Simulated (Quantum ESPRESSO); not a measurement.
# Energy-loss spectra of SnSe2 at finite momentum

What would EELS show for SnSe2 at finite q?

Program: Quantum ESPRESSO 7.5. Level of theory: DFT, PBE, plane waves with norm-conserving potentials (PseudoDojo), scalar-relativistic, Liouville-Lanczos linear response at finite momentum transfer. Results are calculated unless marked as measured.

**1. The starting structure**

It takes space group P-3m1 (No. 164, trigonal). Conventional cell: a = 3.811 Å, b = 3.811 Å, c = 6.136 Å, α = 90.00°, β = 90.00°, γ = 120.00°. Nearest to Sn lie 6 Se at 2.68 Å. Nearest to Se lie 3 Sn at 2.68 Å. Farther neighbours and most contacts between anions are not listed.

Structure file:

```cif
data_structure
_symmetry_space_group_name_H-M 'P-3m1'
_symmetry_Int_Tables_number 164
_cell_length_a 3.8110
_cell_length_b 3.8110
_cell_length_c 6.1360
_cell_angle_alpha 90.000
_cell_angle_beta 90.000
_cell_angle_gamma 120.000
_cell_volume 77.18
loop_
_atom_site_label
_atom_site_type_symbol
_atom_site_symmetry_multiplicity
_atom_site_Wyckoff_symbol
_atom_site_fract_x
_atom_site_fract_y
_atom_site_fract_z
_atom_site_occupancy
Sn1 Sn 1 a 0.00000 0.00000 0.00000 1
Se1 Se 2 d 0.66667 0.33333 0.75100 1
```

**2. Ground state**

The self-consistent density comes first; it also tells whether there is a gap, which decides the occupations and the need for a Drude term.

This step: DFT, PBE, plane waves with norm-conserving potentials (PseudoDojo), scalar-relativistic, ground state (Quantum ESPRESSO 7.5).

Input file scf.in:

```
&control
  calculation = 'scf'
  prefix = 'x'
  outdir = './tmp'
  pseudo_dir = './'
  verbosity = 'high'
/
&system
  ibrav = 0
  nat = 3
  ntyp = 2
  ecutwfc = 70
  occupations = 'smearing'
  smearing = 'fd'
  degauss = 0.003675
  nbnd = 27
/
&electrons
  conv_thr = 1e-09
  electron_maxstep = 100
/
ATOMIC_SPECIES
  Sn 1.0 Sn.upf
  Se 1.0 Se.upf
CELL_PARAMETERS angstrom
  3.810999999987 0.000000000000 0.000000000000
  -1.905499999994 3.300422813811 0.000000000000
  0.000000000000 0.000000000000 6.136000000000
ATOMIC_POSITIONS crystal
  Sn 0.000000000000 0.000000000000 0.000000000000
  Se 0.666666666667 0.333333333333 0.751000000000
  Se 0.333333333333 0.666666666667 0.249000000000
K_POINTS automatic
  7 7 4 0 0 0
```

Launch:

```bash
$ mpirun -n 4 pw.x -nk 4 -in scf.in
```

Output:

```text
for quantum simulation of materials; please cite

     using ibrav=0 with symmetry is DISCOURAGED, use correct ibrav instead

     G-vector sticks info
     --------------------
     sticks:   dense  smooth     PW     G-vecs:    dense   smooth      PW
     Sum        1003    1003    283                41275    41275    6339

     Using Slab Decomposition

     bravais-lattice index     =            0
     lattice parameter (alat)  =       7.2017  a.u.
[...]
hartree contribution      =     192.20421360 Ry
     xc contribution           =    -141.07470094 Ry
     ewald contribution        =    -341.04801423 Ry

     convergence has been achieved in   9 iterations

     XML data file, charge density, pseudopotentials, collected wavefunctions

                                        0.00s GPU  (     257 calls)

=------------------------------------------------------------------------------=
   JOB DONE.
=------------------------------------------------------------------------------=
[key lines of the parts left out:]
!    total energy              =    -642.61160822 Ry
the Fermi energy is     8.9916 ev
```

Elapsed: 25 s, on 4 MPI ranks of Arm Neoverse N1, shared host; peak memory 0.1 GiB.

This step gave:

```
total energy           : -642.6 Ry
gap on the k-mesh      : 0.7865 eV
direct gap on the mesh : 1.063 eV
```

There is a gap, 0.79 eV on this mesh (points off the mesh can give less).

**3. Ground state with the final occupations**

With the gap or the metal settled, the ground state is repeated with the fitting occupations, and the later steps take its density.

Edit scf.in of step 2 so:

```diff
@@ -12,6 +12,3 @@
   ecutwfc = 70
-  occupations = 'smearing'
-  smearing = 'fd'
-  degauss = 0.003675
-  nbnd = 27
+  occupations = 'fixed'
 /
```

Launch:

```bash
$ mpirun -n 4 pw.x -nk 4 -in scf.in
```

Output:

```text
[banner, memory and clock lines left out]

     using ibrav=0 with symmetry is DISCOURAGED, use correct ibrav instead

     G-vector sticks info

     bravais-lattice index     =            0
     lattice parameter (alat)  =       7.2017  a.u.
     unit-cell volume          =     520.8234 (a.u.)^3
     number of atoms/cell      =            3
     number of atomic types    =            2
     number of electrons       =        46.00
     number of Kohn-Sham states=           23
[...]
!    total energy              =    -642.61160799 Ry
     estimated scf accuracy    <          4.9E-11 Ry

     The total energy is the sum of the following terms:
     one-electron contribution =    -352.69308975 Ry
     hartree contribution      =     192.20419516 Ry
     xc contribution           =    -141.07469917 Ry
     ewald contribution        =    -341.04801423 Ry

     convergence has been achieved in  10 iterations

     XML data file, charge density, pseudopotentials, collected wavefunctions

                                        0.00s GPU  (     369 calls)
```

Wall time 24 s (4 MPI ranks); peak memory 0.09 GiB; 95 s of CPU time.

**4. Loss function, TDDFT**

The inverse dielectric function at finite momentum is what electrons and inelastic X-rays measure.

This step: DFT, PBE, plane waves with norm-conserving potentials (PseudoDojo), scalar-relativistic, Liouville-Lanczos linear response at finite momentum transfer (Quantum ESPRESSO 7.5).

Input file eels.in:

```
&lr_input
  prefix = 'x'
  outdir = './tmp'
  restart = .false.
/
&lr_control
  calculator = 'lanczos'
  itermax = 300
  q1 = 0.18196
  q2 = 0.0
  q3 = 0.0
  approximation = 'TDDFT'
  pseudo_hermitian = .true.
/
```

Input file spectrum.in:

```
&lr_input
  prefix = 'x'
  outdir = './tmp'
  eels = .true.
  itermax0 = 300
  itermax = 20000
  extrapolation = 'osc'
  epsil = 0.02205
  units = 1
  start = 0.0
  end = 40
  increment = 0.08
/
```

Launch:

```bash
$ mpirun -n 4 turbo_eels.x -nk 4 -in eels.in
$ turbo_spectrum.x -in spectrum.in
```

Output:

```text
[banner, memory and clock lines left out]

     IMPORTANT: XC functional enforced from input :
     Exchange-correlation= PBE
                           (   1   4   3   4   0   0   0)
     Any further DFT definition will be discarded

     G-vector sticks info

     I. Timrov, N. Vast, R. Gebauer, and S. Baroni,
     Electron energy loss and inelastic x-ray scattering cross sections
     from time-dependent density-functional perturbation theory
     Phys. Rev. B 88, 064301 (2013); ibid. 91, 139901 (2015).

     I. Timrov, N. Vast, R. Gebauer, and S. Baroni,
     to time-dependent density-functional perturbation theory
     Comp. Phys. Commun. 196, 460 (2015).

     O. Motornyi, N. Vast, I. Timrov, O. Baseggio, S. Baroni, and A. Dal Corso
     Electron energy loss spectroscopy of bulk gold with ultrasoft
     pseudopotentials and the Liouville-Lanczos method
     Phys. Rev. B  102, 035156 (2020).

     Using the TDDFT approximation

     Transferred momentum: q = (   0.18196   0.00000   0.00000  ) in units 2*pi/a

     G-vector sticks info

     bravais-lattice index     =            0
     lattice parameter (alat)  =       7.2017  a.u.
     unit-cell volume          =     520.8234 (a.u.)^3
     number of atoms/cell      =            3
     number of atomic types    =            2
     number of electrons       =        46.00
     number of Kohn-Sham states=           23
     kinetic-energy cutoff     =      70.0000  Ry
     charge density cutoff     =     280.0000  Ry
     Exchange-correlation= PBE
                           (   1   4   3   4   0   0   0)

     celldm(1)=   7.201746  celldm(2)=   0.000000  celldm(3)=   0.000000
     celldm(4)=   0.000000  celldm(5)=   0.000000  celldm(6)=   0.000000

     crystal axes: (cart. coord. in units of alat)
               a(1) = (   1.000000   0.000000   0.000000 )
               a(2) = (  -0.500000   0.866025   0.000000 )
               a(3) = (   0.000000   0.000000   1.610076 )

     reciprocal axes: (cart. coord. in units 2 pi/alat)
               b(1) = (  1.000000  0.577350 -0.000000 )
               b(2) = (  0.000000  1.154701  0.000000 )
               b(3) = (  0.000000 -0.000000  0.621089 )

     ./Sn.upf
     Pseudo is Norm-conserving + core correction, Zval = 14.0
     Generated using ONCVPSP code by D. R. Hamann
     Using radial grid of 1628 points,  6 beta functions with:
                l(1) =   0
                l(2) =   0
                l(3) =   1
                l(4) =   1
                l(5) =   2
                l(6) =   2

     ./Se.upf
     Pseudo is Norm-conserving + core correction, Zval = 16.0
     Generated using ONCVPSP code by D. R. Hamann
     Using radial grid of 1214 points,  6 beta functions with:
                l(1) =   0
                l(2) =   0
                l(3) =   1
                l(4) =   1
                l(5) =   2
                l(6) =   2

     atomic species   valence    mass     pseudopotential
     Sn               14.00     1.00000     Sn( 1.00)
     Se               16.00     1.00000     Se( 1.00)

     12 Sym. Ops., with inversion, found

   Cartesian axes

     site n.     atom                  positions (alat units)
         1        Sn     tau(   1) = (   0.0000000   0.0000000   0.0000000  )
         2        Se     tau(   2) = (   0.5000000   0.2886751   1.2091671  )
         3        Se     tau(   3) = (  -0.0000000   0.5773503   0.4009089  )

     number of k points=   210

     Number of k-points >= 100: set verbosity='high' to print them.

     Dense  grid:    41275 G-vectors     FFT dimensions: (  40,  40,  64)

     The potential is recalculated from file :

     Starting wfcs are   27 atomic wfcs

     Band Structure Calculation
     Davidson diagonalization with overlap

     ethr =  1.00E-11,  avg # of iterations = 14.4

     End of band structure calculation

     Number of k-points >= 100: set verbosity='high' to print the bands.

     highest occupied level (ev):     8.5888

     XML data file, pseudopotentials, collected wavefunctions

     bravais-lattice index     =            0
     lattice parameter (a_0)   =       7.2017  a.u.
     unit-cell volume          =     520.8234 (a.u.)^3
     number of atoms/cell      =            3
     number of atomic types    =            2
     kinetic-energy cut-off    =      70.0000  Ry
     charge density cut-off    =     280.0000  Ry
     Exchange-correlation= PBE
                           (   1   4   3   4   0   0   0)

     celldm(1)=    7.20175  celldm(2)=    0.00000  celldm(3)=    0.00000
     celldm(4)=    0.00000  celldm(5)=    0.00000  celldm(6)=    0.00000

     crystal axes: (cart. coord. in units of a_0)
               a(1) = (  1.0000  0.0000  0.0000 )
               a(2) = ( -0.5000  0.8660  0.0000 )
               a(3) = (  0.0000  0.0000  1.6101 )

     reciprocal axes: (cart. coord. in units 2 pi/a_0)
               b(1) = (  1.0000  0.5774 -0.0000 )
               b(2) = (  0.0000  1.1547  0.0000 )
               b(3) = (  0.0000 -0.0000  0.6211 )

     Atoms inside the unit cell:

   Cartesian axes

     site n.  atom      mass           positions (a_0 units)
        1     Sn      1.0000   tau( 1) = (    0.00000    0.00000    0.00000  )
        2     Se      1.0000   tau( 2) = (    0.50000    0.28868    1.20917  )
        3     Se      1.0000   tau( 3) = (   -0.00000    0.57735    0.40091  )

      2 Sym.Ops. (no q -> -q+G )

                                    s                        frac. trans.

      isym =  1     identity

 cryst.   s( 1) = (     1          0          0      )
                  (     0          1          0      )
                  (     0          0          1      )

 cart.    s( 1) = (  1.0000000  0.0000000  0.0000000 )
                  (  0.0000000  1.0000000  0.0000000 )
                  (  0.0000000  0.0000000  1.0000000 )

 cryst.   s( 2) = (     1          0          0      )
                  (    -1         -1          0      )
                  (     0          0         -1      )

 cart.    s( 2) = (  1.0000000  0.0000000  0.0000000 )
                  (  0.0000000 -1.0000000  0.0000000 )
                  (  0.0000000  0.0000000 -1.0000000 )

     G cutoff =  367.8527  (  41275 G-vectors)     FFT grid: ( 40, 40, 64)
     number of k points=   210
                       cart. coord. in units 2pi/a_0
        k(    1) = (   0.0000000   0.0000000   0.0000000), wk =   0.0102041
        k(    2) = (   0.1819600   0.0000000   0.0000000), wk =   0.0000000
        k(    3) = (   0.0000000   0.0000000   0.1552722), wk =   0.0204082
        k(    4) = (   0.1819600   0.0000000   0.1552722), wk =   0.0000000
        k(    5) = (   0.0000000   0.0000000  -0.3105443), wk =   0.0102041
        k(    6) = (   0.1819600   0.0000000  -0.3105443), wk =   0.0000000
        k(    7) = (   0.0000000   0.1649572   0.0000000), wk =   0.0204082
        k(    8) = (   0.1819600   0.1649572   0.0000000), wk =   0.0000000
        k(    9) = (   0.0000000   0.1649572   0.1552722), wk =   0.0204082
        k(   10) = (   0.1819600   0.1649572   0.1552722), wk =   0.0000000
        k(   11) = (   0.0000000   0.1649572  -0.3105443), wk =   0.0204082
        k(   12) = (   0.1819600   0.1649572  -0.3105443), wk =   0.0000000
        k(   13) = (   0.0000000   0.3299144   0.0000000), wk =   0.0204082
        k(   14) = (   0.1819600   0.3299144   0.0000000), wk =   0.0000000
        k(   15) = (   0.0000000   0.3299144   0.1552722), wk =   0.0204082
        k(   16) = (   0.1819600   0.3299144   0.1552722), wk =   0.0000000
[...]
k(  203) = (  -0.2857143   0.4948717  -0.1552722), wk =   0.0204082
        k(  204) = (  -0.1037543   0.4948717  -0.1552722), wk =   0.0000000
        k(  205) = (  -0.5714286  -0.0000000  -0.3105443), wk =   0.0102041
        k(  206) = (  -0.3894686  -0.0000000  -0.3105443), wk =   0.0000000
        k(  207) = (  -0.2857143  -0.4948717   0.3105443), wk =   0.0204082
        k(  208) = (  -0.1037543  -0.4948717   0.3105443), wk =   0.0000000
        k(  209) = (   0.5714286   0.0000000   0.3105443), wk =   0.0102041
        k(  210) = (   0.7533886   0.0000000   0.3105443), wk =   0.0000000

     ./Sn.upf
     Pseudo is Norm-conserving + core correction, Zval = 14.0
     Generated using ONCVPSP code by D. R. Hamann
     Using radial grid of 1628 points,  6 beta functions with:
                l(1) =   0
                l(2) =   0
                l(3) =   1
                l(4) =   1
                l(5) =   2
                l(6) =   2

     ./Se.upf
     Pseudo is Norm-conserving + core correction, Zval = 16.0
     Generated using ONCVPSP code by D. R. Hamann
     Using radial grid of 1214 points,  6 beta functions with:
                l(1) =   0
                l(2) =   0
                l(3) =   1
                l(4) =   1
                l(5) =   2
                l(6) =   2

     LANCZOS LINEAR-RESPONSE SPECTRUM CALCULATION

     Using the pseudo-Hermitian Lanczos algorithm

     Number of Lanczos iterations =    300

     Lanczos iteration:      1
     alpha(00000001)=  0.000000
     beta (00000001)=  1.205603
     gamma(00000001)=  1.205603
     z1=       1  0.000000000000000E+00  0.000000000000000E+00

     Lanczos iteration:      2
     alpha(00000002)=  0.000000
     beta (00000002)= 21.881920
     gamma(00000002)= 21.881920
     z1=       1  0.550958723893779E-01 -0.128170992727386E-17

     Lanczos iteration:      3
     alpha(00000003)=  0.000000
     beta (00000003)= 28.184387
     gamma(00000003)= 28.184387
     z1=       1  0.000000000000000E+00  0.000000000000000E+00

     Lanczos iteration:      4
     alpha(00000004)=  0.000000
     beta (00000004)= 34.912147
     gamma(00000004)= 34.912147
     z1=       1 -0.444785980937434E-01  0.320260258750917E-13

     Lanczos iteration:      5
     alpha(00000005)=  0.000000
     beta (00000005)= 36.867384
     gamma(00000005)= 36.867384
     z1=       1  0.000000000000000E+00  0.000000000000000E+00

     Lanczos iteration:      6
     alpha(00000006)=  0.000000
     beta (00000006)= 38.308342
     gamma(00000006)= 38.308342
     z1=       1  0.428055477406173E-01 -0.493809416459578E-13

     Lanczos iteration:      7
     alpha(00000007)=  0.000000
     beta (00000007)= 38.672895
     gamma(00000007)= 38.672895
     z1=       1  0.000000000000000E+00  0.000000000000000E+00

     Lanczos iteration:      8
     alpha(00000008)=  0.000000
     beta (00000008)= 37.162639
     gamma(00000008)= 37.162639
     z1=       1 -0.445451268780283E-01  0.594888781910214E-13

     Lanczos iteration:      9
     alpha(00000009)=  0.000000
     beta (00000009)= 36.088629
     gamma(00000009)= 36.088629
     z1=       1  0.000000000000000E+00  0.000000000000000E+00

     Lanczos iteration:     10
     alpha(00000010)=  0.000000
     beta (00000010)= 34.940342
     gamma(00000010)= 34.940342
     z1=       1  0.460090676136920E-01 -0.630478119165536E-13

[... 280 further cycles ...]
     Lanczos iteration:    291
     alpha(00000291)=  0.000000
     beta (00000291)= 36.218640
     gamma(00000291)= 36.218640
     z1=       1  0.000000000000000E+00  0.000000000000000E+00

     Lanczos iteration:    292
     alpha(00000292)=  0.000000
     beta (00000292)= 36.596559
     gamma(00000292)= 36.596559
     z1=       1 -0.662678396310379E-02  0.844600551958478E-13

     Lanczos iteration:    293
     alpha(00000293)=  0.000000
     beta (00000293)= 36.329183
     gamma(00000293)= 36.329183
     z1=       1  0.000000000000000E+00  0.000000000000000E+00

     Lanczos iteration:    294
     alpha(00000294)=  0.000000
     beta (00000294)= 36.677520
     gamma(00000294)= 36.677520
     z1=       1  0.656384732712010E-02 -0.770784504353609E-13

     Lanczos iteration:    295
     alpha(00000295)=  0.000000
     beta (00000295)= 36.245237
     gamma(00000295)= 36.245237
     z1=       1  0.000000000000000E+00  0.000000000000000E+00

     Lanczos iteration:    296
     alpha(00000296)=  0.000000
     beta (00000296)= 36.645210
     gamma(00000296)= 36.645210
     z1=       1 -0.649220461987207E-02  0.694718784562354E-13

     Lanczos iteration:    297
     alpha(00000297)=  0.000000
     beta (00000297)= 36.318518
     gamma(00000297)= 36.318518
     z1=       1  0.000000000000000E+00  0.000000000000000E+00

     Lanczos iteration:    298
     alpha(00000298)=  0.000000
     beta (00000298)= 36.704578
     gamma(00000298)= 36.704578
     z1=       1  0.642391940033859E-02 -0.618076220909780E-13

     Lanczos iteration:    299
     alpha(00000299)=  0.000000
     beta (00000299)= 36.289120
     gamma(00000299)= 36.289120
     z1=       1  0.000000000000000E+00  0.000000000000000E+00

     Lanczos iteration:    300
     alpha(00000300)=  0.000000
     beta (00000300)= 36.621380
     gamma(00000300)= 36.621380
     z1=       1 -0.636563605684186E-02  0.540524621902265E-13
     End of Lanczos iterations

     Finished linear response calculation...

                                        0.00s GPU  (     150 calls)
                                        0.00s GPU  (    4050 calls)

     US routines

     EELS routines
                                        0.00s GPU  (     150 calls)
```

The job ended after 20 min (4 MPI ranks; peak memory 0.62 GiB; 80 min of CPU time).

Read-outs, printed or worked out from the files:

```
f-sum rule violated by                                    : 70.18 %
centre of weight of the strongest loss peak in the window : 17.15 eV
```

(Continued in part 2 of 2.)

[Machine, clock, banner and «Message from routine» lines are left out of the logs.]

[Logs are printed without paths, hosts, clocks, repeated set-up lines and the standing remarks that a program may print on its own settings, such as how far it seeks lower states.]

[Hosts, paths, dates, database ids (printed as entryN), source tags and the programs' standing remarks are cut or masked in the printed files.]
